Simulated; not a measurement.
**F_i (void) (0) in a 80-atom cell of Al2O3 (R-3c)**

One charge state (0) of a interstitial in Al2O3 (R-3c), run in a cell of 80 host atoms with 1 F put in.

Program: an electronic-structure code. Level of theory: plane-wave PAW DFT, PBEsol; relaxation and single points of a defect supercell. Results are calculated unless marked as measured.

## (1) Starting point

The cell holds 81 atoms: 32 Al, 48 O and 1 F. Its edges and angles: a = 10.278 Å, b = 10.278 Å, c = 10.278 Å, α = 55.3°, β = 55.3°, γ = 55.3°. It derives from Al2O3 (space group R-3c). Nearest the centre at fractional (0.495, 0.496, 0.009): F81 at 0.00 Å, Al63 at 1.93 Å, Al12 at 1.93 Å, O47 at 1.93 Å, O10 at 1.93 Å, O59 at 1.98 Å, O28 at 1.98 Å, O75 at 2.04 Å.

As a file:

```xyz
81
Lattice="4.7733 2.7559 8.6752 -4.7733 2.7559 8.6752 0.0000 -5.5117 8.6752" Properties=species:S:1:pos:R:3 pbc="T T T"
Al    0.0000    0.0000    8.4317
Al    0.0000    0.0000   11.0876
Al    0.0000    0.0000    1.9253
Al    0.0000    0.0000    4.5811
O     0.9268   -1.3779    5.4220
O     1.6567    0.1137    7.5908
O    -1.6567   -0.1137    5.4220
O     0.7299    1.4916    5.4220
O    -0.7299   -1.4916    7.5908
O    -0.9268    1.3779    7.5908
Al    0.0000   -2.7559   12.7694
Al    0.0000   -2.7559   15.4252
Al    0.0000   -2.7559    6.2629
Al    0.0000   -2.7559    8.9188
O     0.9268   -4.1338    9.7597
O     1.6567   -2.6422   11.9285
O    -1.6567   -2.8696    9.7597
O     0.7299   -1.2642    9.7597
O    -0.7299   -4.2475   11.9285
O    -0.9268   -1.3779   11.9285
Al   -2.3867    1.3779   12.7694
Al   -2.3867    1.3779   15.4252
Al   -2.3867    1.3779    6.2629
Al   -2.3867    1.3779    8.9188
O    -1.4598    0.0000    9.7597
O    -0.7299    1.4916   11.9285
O    -4.0434    1.2642    9.7597
O    -1.6567    2.8696    9.7597
O    -3.1166   -0.1137   11.9285
O    -3.3135    2.7559   11.9285
Al   -2.3867   -1.3779   17.1070
Al   -2.3867   -1.3779   19.7628
Al   -2.3867   -1.3779   10.6005
Al   -2.3867   -1.3779   13.2564
O    -1.4598   -2.7559   14.0973
O    -0.7299   -1.2642   16.2661
O    -4.0434   -1.4916   14.0973
O    -1.6567    0.1137   14.0973
O    -3.1166   -2.8696   16.2661
O    -3.3135    0.0000   16.2661
Al    2.3867    1.3779   12.7694
Al    2.3867    1.3779   15.4252
Al    2.3867    1.3779    6.2629
Al    2.3867    1.3779    8.9188
O     3.3135    0.0000    9.7597
O     4.0434    1.4916   11.9285
O     0.7299    1.2642    9.7597
O     3.1166    2.8696    9.7597
O     1.6567   -0.1137   11.9285
O     1.4598    2.7559   11.9285
Al    2.3867   -1.3779   17.1070
Al    2.3867   -1.3779   19.7628
Al    2.3867   -1.3779   10.6005
Al    2.3867   -1.3779   13.2564
O     3.3135   -2.7559   14.0973
O     4.0434   -1.2642   16.2661
O     0.7299   -1.4916   14.0973
O     3.1166    0.1137   14.0973
O     1.6567   -2.8696   16.2661
O     1.4598    0.0000   16.2661
Al    0.0000    2.7559   17.1070
Al    0.0000    2.7559   19.7628
Al    0.0000    2.7559   10.6005
Al    0.0000    2.7559   13.2564
O     0.9268    1.3779   14.0973
O     1.6567    2.8696   16.2661
O    -1.6567    2.6422   14.0973
O     0.7299    4.2475   14.0973
O    -0.7299    1.2642   16.2661
O    -0.9268    4.1338   16.2661
Al    0.0000    0.0000   21.4446
Al    0.0000    0.0000   24.1004
Al    0.0000    0.0000   14.9382
Al    0.0000    0.0000   17.5940
O     0.9268   -1.3779   18.4349
O     1.6567    0.1137   20.6037
O    -1.6567   -0.1137   18.4349
O     0.7299    1.4916   18.4349
O    -0.7299   -1.4916   20.6037
O    -0.9268    1.3779   20.6037
F    -0.0052    2.6795    8.6753
```

The host's dielectric constants go in as inputs: (3.29, 3.29, 3.26) for the electrons alone, (9.66, 9.66, 11.75) with the ions, from a response run on this crystal (DFPT, PBEsol) at that run's own cell.

The cell's shortest repeat is 9.5 Å.

Spin is on, and the cell's moment is fixed at 1 μB.

## (2) Geometry, PBEsol

Each atom starts 0.05 Å or so off its site in a random direction. Forces are taken at one point at (¼, ¼, ¼). The electron count is odd, so at least one spin is unpaired; this run locks the moment at 1 μB.

Contents of q0_M1.relax/input.yaml:

```yaml
crystal:
  lattice:
    - [2.38665266, 1.37793456, 4.33762254]
    - [-2.38665266, 1.37793456, 4.33762254]
    - [0.0, -2.75586912, 4.33762254]
  atoms:
    - { symbol: Al, position: [0.6479532, 0.6479532, 0.6479532] }
    - { symbol: Al, position: [0.8520468, 0.8520468, 0.8520468] }
    - { symbol: Al, position: [0.1479532, 0.1479532, 0.1479532] }
    - { symbol: Al, position: [0.3520468, 0.3520468, 0.3520468] }
    - { symbol: O, position: [0.44416831, 0.05583169, 0.75] }
    - { symbol: O, position: [0.94416831, 0.25, 0.55583169] }
    - { symbol: O, position: [0.05583169, 0.75, 0.44416831] }
    - { symbol: O, position: [0.75, 0.44416831, 0.05583169] }
    - { symbol: O, position: [0.25, 0.55583169, 0.94416831] }
    - { symbol: O, position: [0.55583169, 0.94416831, 0.25] }
  supercell: [2, 2, 2]
  defects:
    - { interstitial: { symbol: F, position: [0.494839, 0.495925, 0.009237] } }
basis:
  ecutwfc: 420
  xc_grid: 2
hamiltonian:
  xc: pbesol
  pseudopotentials: { kind: paw, paw: { folder: soft_1 }, xc_functional: pbe }
kpoints:
  mp_grid: { grid: [1, 1, 1], shift: [0.25, 0.25, 0.25] }
magnetization:
  spin_polarized: true
  initial_magnetization: 1
  spin_locking: { lock_magnetization: hard }
scf:
  occupations: { method: fixed }
  max_iter: 80
output:
  forces: true
  charged_corrections: { epsilon: [3.29, 3.29, 3.26], static_epsilon: [9.66, 9.66, 11.75] }
relax:
  f_tol: 0.02
  max_steps: 80
  random_displacement: { amplitude: 0.05, seed: 7268 }
checkpoint:
  write: "../q0_M1.relax.run"
  compress: false
  write_wavefunctions: true
  write_every: 100000
```

The run is started by

```sh
$ dft run input.yaml --threads 4 --pin off --max-ram 7536MiB --backend cpu --events-out ev --progress --plain --runs-dir out
```

Numbers of over 12 decimals in the logs are rounded to 6 here.

The program printed:

```text
[... repeated set-up lines and file paths are left out, and long positions are rounded to six places ...]
Engine: dft, aarch64-unknown-linux-gnu
Pseudopotentials: kind: paw
Pseudopotential: Al, paw, valence charge 3, recommended cutoff 420 eV (normal), soft_1/Al.paw
Pseudopotential: O, paw, valence charge 6, recommended cutoff 420 eV (normal), soft_1/O.paw
Pseudopotential: F, paw, valence charge 7, recommended cutoff 420 eV (normal), soft_1/F.paw
Functional definition: PBEsol
  exchange = pbesol_x
  correlation = pbesol_c
Crystal: 81 atoms, lattice volume = 684.717 Å³
Basis set: ecut = 420 eV, 13355 PW (Γ), exchange–correlation on 144×144×144 points (8 copies of the dense FFT grid, shifted against one another)
Bands: 277, of which v1, the nominal top of the filled ones, is band 196 counted from 1 (195 counted from 0)
Symmetry: 1 space group operations
k-points: 1
Non-local potential: Al, projectors of the file, l = 0: 2, l = 1: 2, l = 2: 1
Non-local potential: O, projectors of the file, l = 0: 2, l = 1: 2, l = 2: 1
Non-local potential: F, projectors of the file, l = 0: 2, l = 1: 2, l = 2: 1
PAW form: soft (Blöchl's): semilocal exchange-correlation on the pseudo side does not see the compensation charge
PAW frozen core: Al, regenerated for the run's functional, and the local potential with it (the file was generated under x = pbe(κ = 0.804, μ = 0.219515), c = pbe(β = 0.066725))
PAW frozen core: O, regenerated for the run's functional, and the local potential with it (the file was generated under x = pbe(κ = 0.804, μ = 0.219515), c = pbe(β = 0.066725))
PAW frozen core: F, regenerated for the run's functional, and the local potential with it (the file was generated under x = pbe(κ = 0.804, μ = 0.219515), c = pbe(β = 0.066725))
PAW one-centre angular grid: Al, 110 points (default); XC on 64 Gauss nodes
PAW one-centre angular grid: O, 110 points (default); XC on 64 Gauss nodes
PAW one-centre angular grid: F, 110 points (default); XC on 64 Gauss nodes
Initial density: superposition of atomic densities (chi_scale 0.1, normalization cell, long waves kept (reshape's long-wave potential 0.46 eV rms))
Starting moments: Σ|m| = 1 μB on 81 of 81 sites
Initial wavefunctions: pseudopotential atomic-orbital guess
Functional: x = pbesol(κ = 0.804, μ = 0.123457), c = pbesol(β = 0.046)
SCF iter   1: F=—  HF=-44653.638579 eV  |F-HF|=—  |Δ(HF+E_count)|=         —  Δρ=7.06e-2 (↑6.12e-2 ↓7.06e-2)  dr2=1.13e2  dr2_m=1.31e0  M=1.000 μB ∫|m|=1.033 μB  β_m=0.30  ethr=3.10e-3  ⟨swp⟩=4.0  Hψ=1690  notcnv=0  defer=158
preconditioner: auto → Resta (q_TF=auto, 2.485 Å⁻¹)  ε∞=3.4  [insulator: Δε(μ)=0.239 eV  Ē_g=18.261 eV  n_scr=174 (ndim 8)  ℏωp=28.1 eV  f_vac=0.000  ε∞_Penn≈3.4]
spin=Collinear: Resta preconditioning applied to the charge; magnetization (m = ρ↑ − ρ↓) channel mixes plain (no charge-response kernel on spin).
SCF iter   2: F=—  HF=-44629.367961 eV  |F-HF|=—  |Δ(HF+E_count)|=    2.43e1  Δρ=3.30e-2 (↑3.00e-2 ↓3.30e-2)  dr2=2.70e1  dr2_m=5.35e-1  M=1.000 μB ∫|m|=1.032 μB  β_m=0.42  ethr=3.10e-3  ⟨swp⟩=3.5  Hψ=975  notcnv=0  defer=158
SCF iter   3: F=—  HF=-44622.295813 eV  |F-HF|=—  |Δ(HF+E_count)|=    7.07e0  Δρ=1.38e-2 (↑1.37e-2 ↓1.38e-2)  dr2=2.68e0  dr2_m=5.53e-2  M=1.000 μB ∫|m|=1.044 μB  β_m=0.61  ethr=3.10e-3  ⟨swp⟩=2.0  Hψ=870  notcnv=0  defer=158
SCF iter   4: F=—  HF=-44621.846055 eV  |F-HF|=—  |Δ(HF+E_count)|=   4.50e-1  Δρ=1.01e-2 (↑4.33e-3 ↓1.01e-2)  dr2=9.59e-1  dr2_m=9.21e-2  M=1.000 μB ∫|m|=1.068 μB  β_m=0.53  ethr=6.86e-4  ⟨swp⟩=3.0  Hψ=933  notcnv=0  defer=159
SCF iter   5: F=—  HF=-44621.714592 eV  |F-HF|=—  |Δ(HF+E_count)|=   1.31e-1  Δρ=3.87e-3 (↑1.26e-3 ↓3.87e-3)  dr2=1.05e-1  dr2_m=1.88e-2  M=1.000 μB ∫|m|=1.072 μB  β_m=0.49  ethr=2.45e-4  ⟨swp⟩=2.5  Hψ=966  notcnv=0  defer=159
SCF iter   6: F=—  HF=-44621.713320 eV  |F-HF|=—  |Δ(HF+E_count)|=   1.27e-3  Δρ=3.17e-3 (↑7.11e-4 ↓3.17e-3)  dr2=3.55e-2  dr2_m=1.39e-2  M=1.000 μB ∫|m|=1.074 μB  β_m=0.44  ethr=2.70e-5  ⟨swp⟩=2.0  Hψ=748  notcnv=0  defer=159
SCF iter   7: F=—  HF=-44621.713106 eV  |F-HF|=—  |Δ(HF+E_count)|=   2.14e-4  Δρ=1.23e-3 (↑4.66e-4 ↓1.23e-3)  dr2=7.65e-3  dr2_m=1.97e-3  M=1.000 μB ∫|m|=1.074 μB  β_m=0.55  ethr=9.08e-6  ⟨swp⟩=2.0  Hψ=604  notcnv=0  defer=159
SCF iter   8: F=—  HF=-44621.714493 eV  |F-HF|=—  |Δ(HF+E_count)|=   1.39e-3  Δρ=7.47e-4 (↑1.77e-4 ↓7.47e-4)  dr2=2.10e-3  dr2_m=8.18e-4  M=1.000 μB ∫|m|=1.075 μB  β_m=0.61  ethr=1.96e-6  ⟨swp⟩=2.0  Hψ=948  notcnv=0  defer=159
SCF iter   9: F=—  HF=-44621.714765 eV  |F-HF|=—  |Δ(HF+E_count)|=   2.72e-4  Δρ=6.59e-5 (↑5.17e-5 ↓6.59e-5)  dr2=7.45e-5  dr2_m=2.44e-6  M=1.000 μB ∫|m|=1.076 μB  β_m=0.62  ethr=5.36e-7  ⟨swp⟩=2.5  Hψ=791  notcnv=0  defer=159
SCF iter  10: F=—  HF=-44621.714786 eV  |F-HF|=—  |Δ(HF+E_count)|=   2.10e-5  Δρ=5.77e-5 (↑2.32e-5 ↓5.77e-5)  dr2=2.48e-5  dr2_m=3.61e-6  M=1.000 μB ∫|m|=1.076 μB  β_m=0.65  ethr=1.91e-8  ⟨swp⟩=2.0  Hψ=784  notcnv=0  defer=159
SCF iter  11: F=—  HF=-44621.714789 eV  |F-HF|=—  |Δ(HF+E_count)|=   2.47e-6  Δρ=2.63e-5 (↑1.16e-5 ↓2.63e-5)  dr2=4.70e-6  dr2_m=7.64e-7  M=1.000 μB ∫|m|=1.076 μB  β_m=0.65  ethr=2.56e-9  ⟨swp⟩=4.0  Hψ=1348  notcnv=0
SCF iter  12: F=-44621.714789 eV  HF=-44621.714789 eV  |F-HF|=8.93e-8  |Δ(HF+E_count)|=   2.57e-7  Δρ=7.53e-6 (↑2.77e-6 ↓7.53e-6)  dr2=2.76e-7  dr2_m=9.18e-8  M=1.000 μB ∫|m|=1.076 μB  ethr=1.20e-9  ⟨swp⟩=3.0  Hψ=1211  notcnv=0
SCF 1 converged in 12 iterations: F = -44621.714789 eV  dr2 = 2.76e-7
  greatest PAW one-centre occupation: 0.948 electrons in one spin orbital (limit 2), on the F atom at site 80 (counted from 0), in its partial waves of l = 0
relax step   1: F+E_penalty+E_count = -44621.71478873 eV  Δ(F+E_penalty+E_count) = +0.000e0 eV  max|allowed force component| = 4.168e0 eV/Å  Δτ_max = 0.0000 Å  (12 SCF iters, dr2 threshold 1.00e-5 eV, accepted)
[... the SCF cycles and remarks between the steps are left out from here to the last step ...]
relax step   2: F+E_penalty+E_count = -44624.15604417 eV  Δ(F+E_penalty+E_count) = -2.441e0 eV  max|allowed force component| = 1.945e0 eV/Å  Δτ_max = 0.1253 Å  (7 SCF iters, dr2 threshold 1.00e-4 eV, accepted)
relax step   3: F+E_penalty+E_count = -44624.92589221 eV  Δ(F+E_penalty+E_count) = -7.698e-1 eV  max|allowed force component| = 1.014e0 eV/Å  Δτ_max = 0.0680 Å  (7 SCF iters, dr2 threshold 1.00e-4 eV, accepted)
relax step   4: F+E_penalty+E_count = -44625.16943383 eV  Δ(F+E_penalty+E_count) = -2.435e-1 eV  max|allowed force component| = 1.145e0 eV/Å  Δτ_max = 0.2000 Å  (8 SCF iters, dr2 threshold 1.00e-4 eV, accepted)
relax step   5: F+E_penalty+E_count = -44625.16618416 eV  Δ(F+E_penalty+E_count) = +3.250e-3 eV  max|allowed force component| = 9.151e-1 eV/Å  Δτ_max = 0.2000 Å  (6 SCF iters, dr2 threshold 1.00e-4 eV, rejected (line search))
relax step   6: F+E_penalty+E_count = -44625.29953169 eV  Δ(F+E_penalty+E_count) = -1.301e-1 eV  max|allowed force component| = 2.715e-1 eV/Å  Δτ_max = 0.0982 Å  (10 SCF iters, accepted)
relax step   7: F+E_penalty+E_count = -44625.32074025 eV  Δ(F+E_penalty+E_count) = -2.121e-2 eV  max|allowed force component| = 1.876e-1 eV/Å  Δτ_max = 0.0568 Å  (7 SCF iters, dr2 threshold 4.61e-6 eV, accepted)
relax step   8: F+E_penalty+E_count = -44625.33863678 eV  Δ(F+E_penalty+E_count) = -1.790e-2 eV  max|allowed force component| = 2.679e-1 eV/Å  Δτ_max = 0.0579 Å  (7 SCF iters, dr2 threshold 2.20e-6 eV, accepted)
relax step   9: F+E_penalty+E_count = -44625.38062100 eV  Δ(F+E_penalty+E_count) = -4.198e-2 eV  max|allowed force component| = 3.846e-1 eV/Å  Δτ_max = 0.1954 Å  (7 SCF iters, dr2 threshold 3.43e-5 eV, accepted)
relax step  10: F+E_penalty+E_count = -44625.42566210 eV  Δ(F+E_penalty+E_count) = -4.504e-2 eV  max|allowed force component| = 3.443e-1 eV/Å  Δτ_max = 0.0408 Å  (5 SCF iters, dr2 threshold 1.00e-4 eV, accepted)
relax step  11: F+E_penalty+E_count = -44625.47091699 eV  Δ(F+E_penalty+E_count) = -4.525e-2 eV  max|allowed force component| = 2.079e-1 eV/Å  Δτ_max = 0.0915 Å  (6 SCF iters, dr2 threshold 9.49e-5 eV, accepted)
relax step  12: F+E_penalty+E_count = -44625.43143452 eV  Δ(F+E_penalty+E_count) = +3.948e-2 eV  max|allowed force component| = 5.040e-1 eV/Å  Δτ_max = 0.1271 Å  (6 SCF iters, dr2 threshold 1.58e-5 eV, rejected (line search))
relax step  13: F+E_penalty+E_count = -44625.47686615 eV  Δ(F+E_penalty+E_count) = -5.949e-3 eV  max|allowed force component| = 1.539e-1 eV/Å  Δτ_max = 0.0457 Å  (8 SCF iters, accepted)
relax step  14: F+E_penalty+E_count = -44625.47552462 eV  Δ(F+E_penalty+E_count) = +1.342e-3 eV  max|allowed force component| = 2.009e-1 eV/Å  Δτ_max = 0.0672 Å  (6 SCF iters, dr2 threshold 8.64e-6 eV, rejected (line search))
relax step  15: F+E_penalty+E_count = -44625.48379633 eV  Δ(F+E_penalty+E_count) = -6.930e-3 eV  max|allowed force component| = 4.867e-2 eV/Å  Δτ_max = 0.0327 Å  (8 SCF iters, accepted)
SCF iter   1: F=—  HF=-44625.483768 eV  |F-HF|=—  |Δ(HF+E_count)|=         —  Δρ=2.22e-4 (↑1.33e-4 ↓2.22e-4)  dr2=3.79e-4  dr2_m=9.49e-5  M=1.000 μB ∫|m|=1.096 μB  β_m=0.30  ethr=1.09e-6  ⟨swp⟩=4.0  Hψ=1083  notcnv=0  defer=159
SCF iter   2: F=—  HF=-44625.483735 eV  |F-HF|=—  |Δ(HF+E_count)|=   3.31e-5  Δρ=1.53e-4 (↑9.51e-5 ↓1.53e-4)  dr2=1.76e-4  dr2_m=4.87e-5  M=1.000 μB ∫|m|=1.096 μB  β_m=0.61  ethr=9.68e-8  ⟨swp⟩=1.5  Hψ=571  notcnv=0  defer=152
SCF iter   3: F=—  HF=-44625.483711 eV  |F-HF|=—  |Δ(HF+E_count)|=   2.37e-5  Δρ=4.11e-5 (↑2.23e-5 ↓4.11e-5)  dr2=1.81e-5  dr2_m=1.52e-6  M=1.000 μB ∫|m|=1.096 μB  β_m=0.55  ethr=4.49e-8  ⟨swp⟩=2.0  Hψ=793  notcnv=0  defer=152
SCF iter   4: F=—  HF=-44625.484186 eV  |F-HF|=—  |Δ(HF+E_count)|=   4.75e-4  Δρ=9.17e-6 (↑7.98e-6 ↓9.17e-6)  dr2=1.44e-6  dr2_m=7.27e-8  M=1.000 μB ∫|m|=1.096 μB  β_m=0.70  ethr=4.62e-9  ⟨swp⟩=2.0  Hψ=793  notcnv=0  defer=152
SCF iter   5: F=—  HF=-44625.484185 eV  |F-HF|=—  |Δ(HF+E_count)|=   2.62e-7  Δρ=3.57e-6 (↑2.90e-6 ↓3.57e-6)  dr2=2.31e-7  dr2_m=4.73e-9  M=1.000 μB ∫|m|=1.096 μB  β_m=0.66  ethr=3.68e-10  ⟨swp⟩=2.0  Hψ=793  notcnv=0  defer=152
SCF iter   6: F=-44625.484185 eV  HF=-44625.484185 eV  |F-HF|=6.96e-9  |Δ(HF+E_count)|=   4.46e-8  Δρ=1.23e-6 (↑9.34e-7 ↓1.23e-6)  dr2=1.87e-8  dr2_m=1.41e-9  M=1.000 μB ∫|m|=1.096 μB  ethr=2.56e-11  ⟨swp⟩=4.0  Hψ=1350  notcnv=0
SCF 16 converged in 6 iterations: F = -44625.484185 eV  dr2 = 1.87e-8
relax step  16: F+E_penalty+E_count = -44625.48418532 eV  Δ(F+E_penalty+E_count) = -3.890e-4 eV  max|allowed force component| = 1.931e-2 eV/Å  Δτ_max = 0.0044 Å  (6 SCF iters, accepted)
NSCF: frozen V_eff on 1 k-points
the band table was solved once a step of the walk had ended and its energy, with any forces and stress, was formed, with the checks that follow a solve (2835 applications of the Hamiltonian). They found nothing against the state; [...]
SCF converged after 6 iterations
Stability checked in part: among states of this total moment the steps that led to this state did not find it unstable. No probe was made; neither looks for a lower state of another moment (fixed_total_moment; see scf.lower_state_search)
Magnetization: 1.0000 μB (196.0000 up, 195.0000 down)
Absolute magnetization: 1.0975 μB (∫|ρ↑−ρ↓|, with the PAW one-centre terms)
Spin contamination: 0.0022 ħ² per cell (⟨S²⟩ above its minimum at these occupations)
Per-site moments (μB) at R_I (Å): [(-0.00134455, 0.755234), (-0.0010411, 0.752026), (3.857454391482155e-5, 0.764067), [... 78 left out ...]
Free energy (F): -44625.484185 eV
Harris-Foulkes:  -44625.484185 eV  (|F-HF|=6.96e-9)
Internal energy: -44625.484185 eV  (E = F + TS)
E sigma→0 (E₀):  -44625.484185 eV
Fermi energy:    8.121886 (↑ 8.121886, ↓ 7.896382) eV
--- Per-component energies (eV) ---
  E_band       = 485.071273
  E_kinetic    = 9304.761578
  E_local      = -16210.206401  (includes V_loc(G=0)·N_el)
  E_nonlocal   = 2919.047469
  E_hartree    = 6144.565462
  E_xc         = -4759.164789
  E_vxc        = -5516.692541  (∫ρ·V_xc dr)
  E_paw        = -22379.320822  (= ΣΔE_a)
  E_vpaw       = -2301.008908  (= ΣTr[D̂ρ^β])
  E_aug_tail   = 0.038725  (compensation charges beyond the density's cutoff)
  E_ewald      = -19647.554120
  E_core_change = 2.348713  (= ΣΔE_core)
  E_smearing   = -0.000000  (= −TS)
  E_closure    = 0.000000  (closes the sum)
  Σ components = -44625.484185   (vs F -44625.484185, Δ=0.00e0)
--- Forces (eV/Å), atoms counted from 1 ---
  atom   1  Al     0.00932856     0.00183250     0.01381681
  atom   2  Al     0.01930894     0.00018652    -0.00524945
  [... 7 atoms left out ...]
  atom  10  O     -0.00174291    -0.00094587    -0.00299376
  [... 1 atom left out ...]
  atom  12  Al    -0.00265781     0.00379678     0.00315441
  [... 15 atoms left out ...]
  atom  28  O     -0.00252822     0.00106143     0.00222841
  [... 7 atoms left out ...]
  atom  36  O      0.00234835    -0.00055019    -0.00057451
  [... 10 atoms left out ...]
  atom  47  O     -0.00260627     0.00131706    -0.00102874
  [... 11 atoms left out ...]
  atom  59  O     -0.00005362     0.00364276    -0.00387977
  [... 3 atoms left out ...]
  atom  63  Al     0.00311458    -0.00250008    -0.00383190
  [... 11 atoms left out ...]
  atom  75  O      0.00275287     0.00289002     0.00126608
  [... 5 atoms left out ...]
  atom  81  F      0.00012849    -0.00075922    -0.00636014
  max |Σ_I F_I| component: 1.57e-5 eV/Å
--- Band table (eV) ---
  k-point 0 ↑: bands = ["-15.2111", "-11.4510", "-10.9822", "-10.7671", [... 269 left out ...] "20.7110", "20.7737", "20.8042", "20.8351"]
  k-point 0 ↓: bands = ["-14.7817", "-11.4262", "-10.9205", "-10.5630", [... 269 left out ...] "20.7155", "20.7785", "20.8088", "20.8391"]
--- Relaxed structure (16 steps of the walk, 13 accepted, 0 SCFs on fresh bases) ---
  F+E_penalty+E_count = -44625.48418532 eV   max|allowed force component| = 1.931e-2 eV/Å
  atoms:
    - { symbol: Al, position: [0.321520, 0.318176, 0.328835] }
    - { symbol: Al, position: [0.424884, 0.428199, 0.430447] }
    [... 7 atoms left out ...]
    - { symbol: O, position: [0.268007, 0.467822, 0.130627] }
    [... 1 atom left out ...]
    - { symbol: Al, position: [0.427657, 0.425504, 0.928591] }
    [... 15 atoms left out ...]
    - { symbol: O, position: [0.365068, 0.745903, 0.023398] }
    [... 7 atoms left out ...]
    - { symbol: O, position: [0.472925, 0.626147, 0.778257] }
    [... 10 atoms left out ...]
    - { symbol: O, position: [0.532846, 0.321387, 0.277139] }
    [... 11 atoms left out ...]
    - { symbol: O, position: [0.632869, 0.265569, 0.965675] }
    [... 3 atoms left out ...]
    - { symbol: Al, position: [0.579816, 0.601696, 0.050851] }
    [... 11 atoms left out ...]
    - { symbol: O, position: [0.740247, 0.542657, 0.853971] }
    [... 5 atoms left out ...]
    - { symbol: F, position: [0.516539, 0.471358, 0.063206] }
```

Wall time 4.9 min (4 threads of Arm Neoverse V1, shared host); peak memory 2.3 GiB.

Step by step:

```csv
step,energy less that of the first step (eV),largest force component (eV/Å)
1,0.0000,4.1684
2,-2.4413,1.9449
3,-3.2111,1.0143
4,-3.4546,1.1455
5,-3.4514,0.9151
6,-3.5847,0.2715
7,-3.6060,0.1876
8,-3.6238,0.2679
9,-3.6658,0.3846
10,-3.7109,0.3443
11,-3.7561,0.2079
12,-3.7166,0.5040
13,-3.7621,0.1539
14,-3.7607,0.2009
15,-3.7690,0.0487
16,-3.7694,0.0193
```

Relaxation steps 5, 12, 14 were tried and not accepted.

The atoms that moved most (Å, from the sites as typed, ahead of the random displacement, the mean shift of all atoms taken out):

```csv
atom,dx,dy,dz,length
F81,0.220,-0.310,0.439,0.581
O47,0.278,-0.443,0.051,0.525
Al63,-0.105,0.215,0.086,0.254
O75,0.015,0.202,0.098,0.225
O28,-0.162,0.058,0.077,0.189
O59,0.095,0.018,-0.099,0.139
Al44,0.088,-0.018,-0.075,0.117
O10,-0.028,-0.075,-0.079,0.112
```

The largest force component ends at 0.0193 eV/Å, within the tolerance of 0.02 eV/Å. The energy fell by 3.77 eV, counted from the randomly displaced start.

Neighbours of F81 at the end:

```csv
atom,distance (Å)
Al63,1.714
O47,1.873
O75,2.225
O28,2.229
O10,2.252
O59,2.254
Al12,2.375
Al44,2.490
Al1,2.535
```

[end of part 1 of 2]

[Logs are printed without paths, hosts, clocks, repeated set-up lines and the standing remarks that a program may print on its own settings, such as how far it seeks lower states.]

[Hosts, paths, dates, database ids (printed as entryN), source tags and the programs' standing remarks are cut or masked in the printed files.]

[A defect's name tells the site on which it was built; relaxed atoms can leave that site.]

[For some hosts the program warned that the k-mesh of the response run may be too coarse for force constants and the static dielectric constant; such warnings are not shown here.]
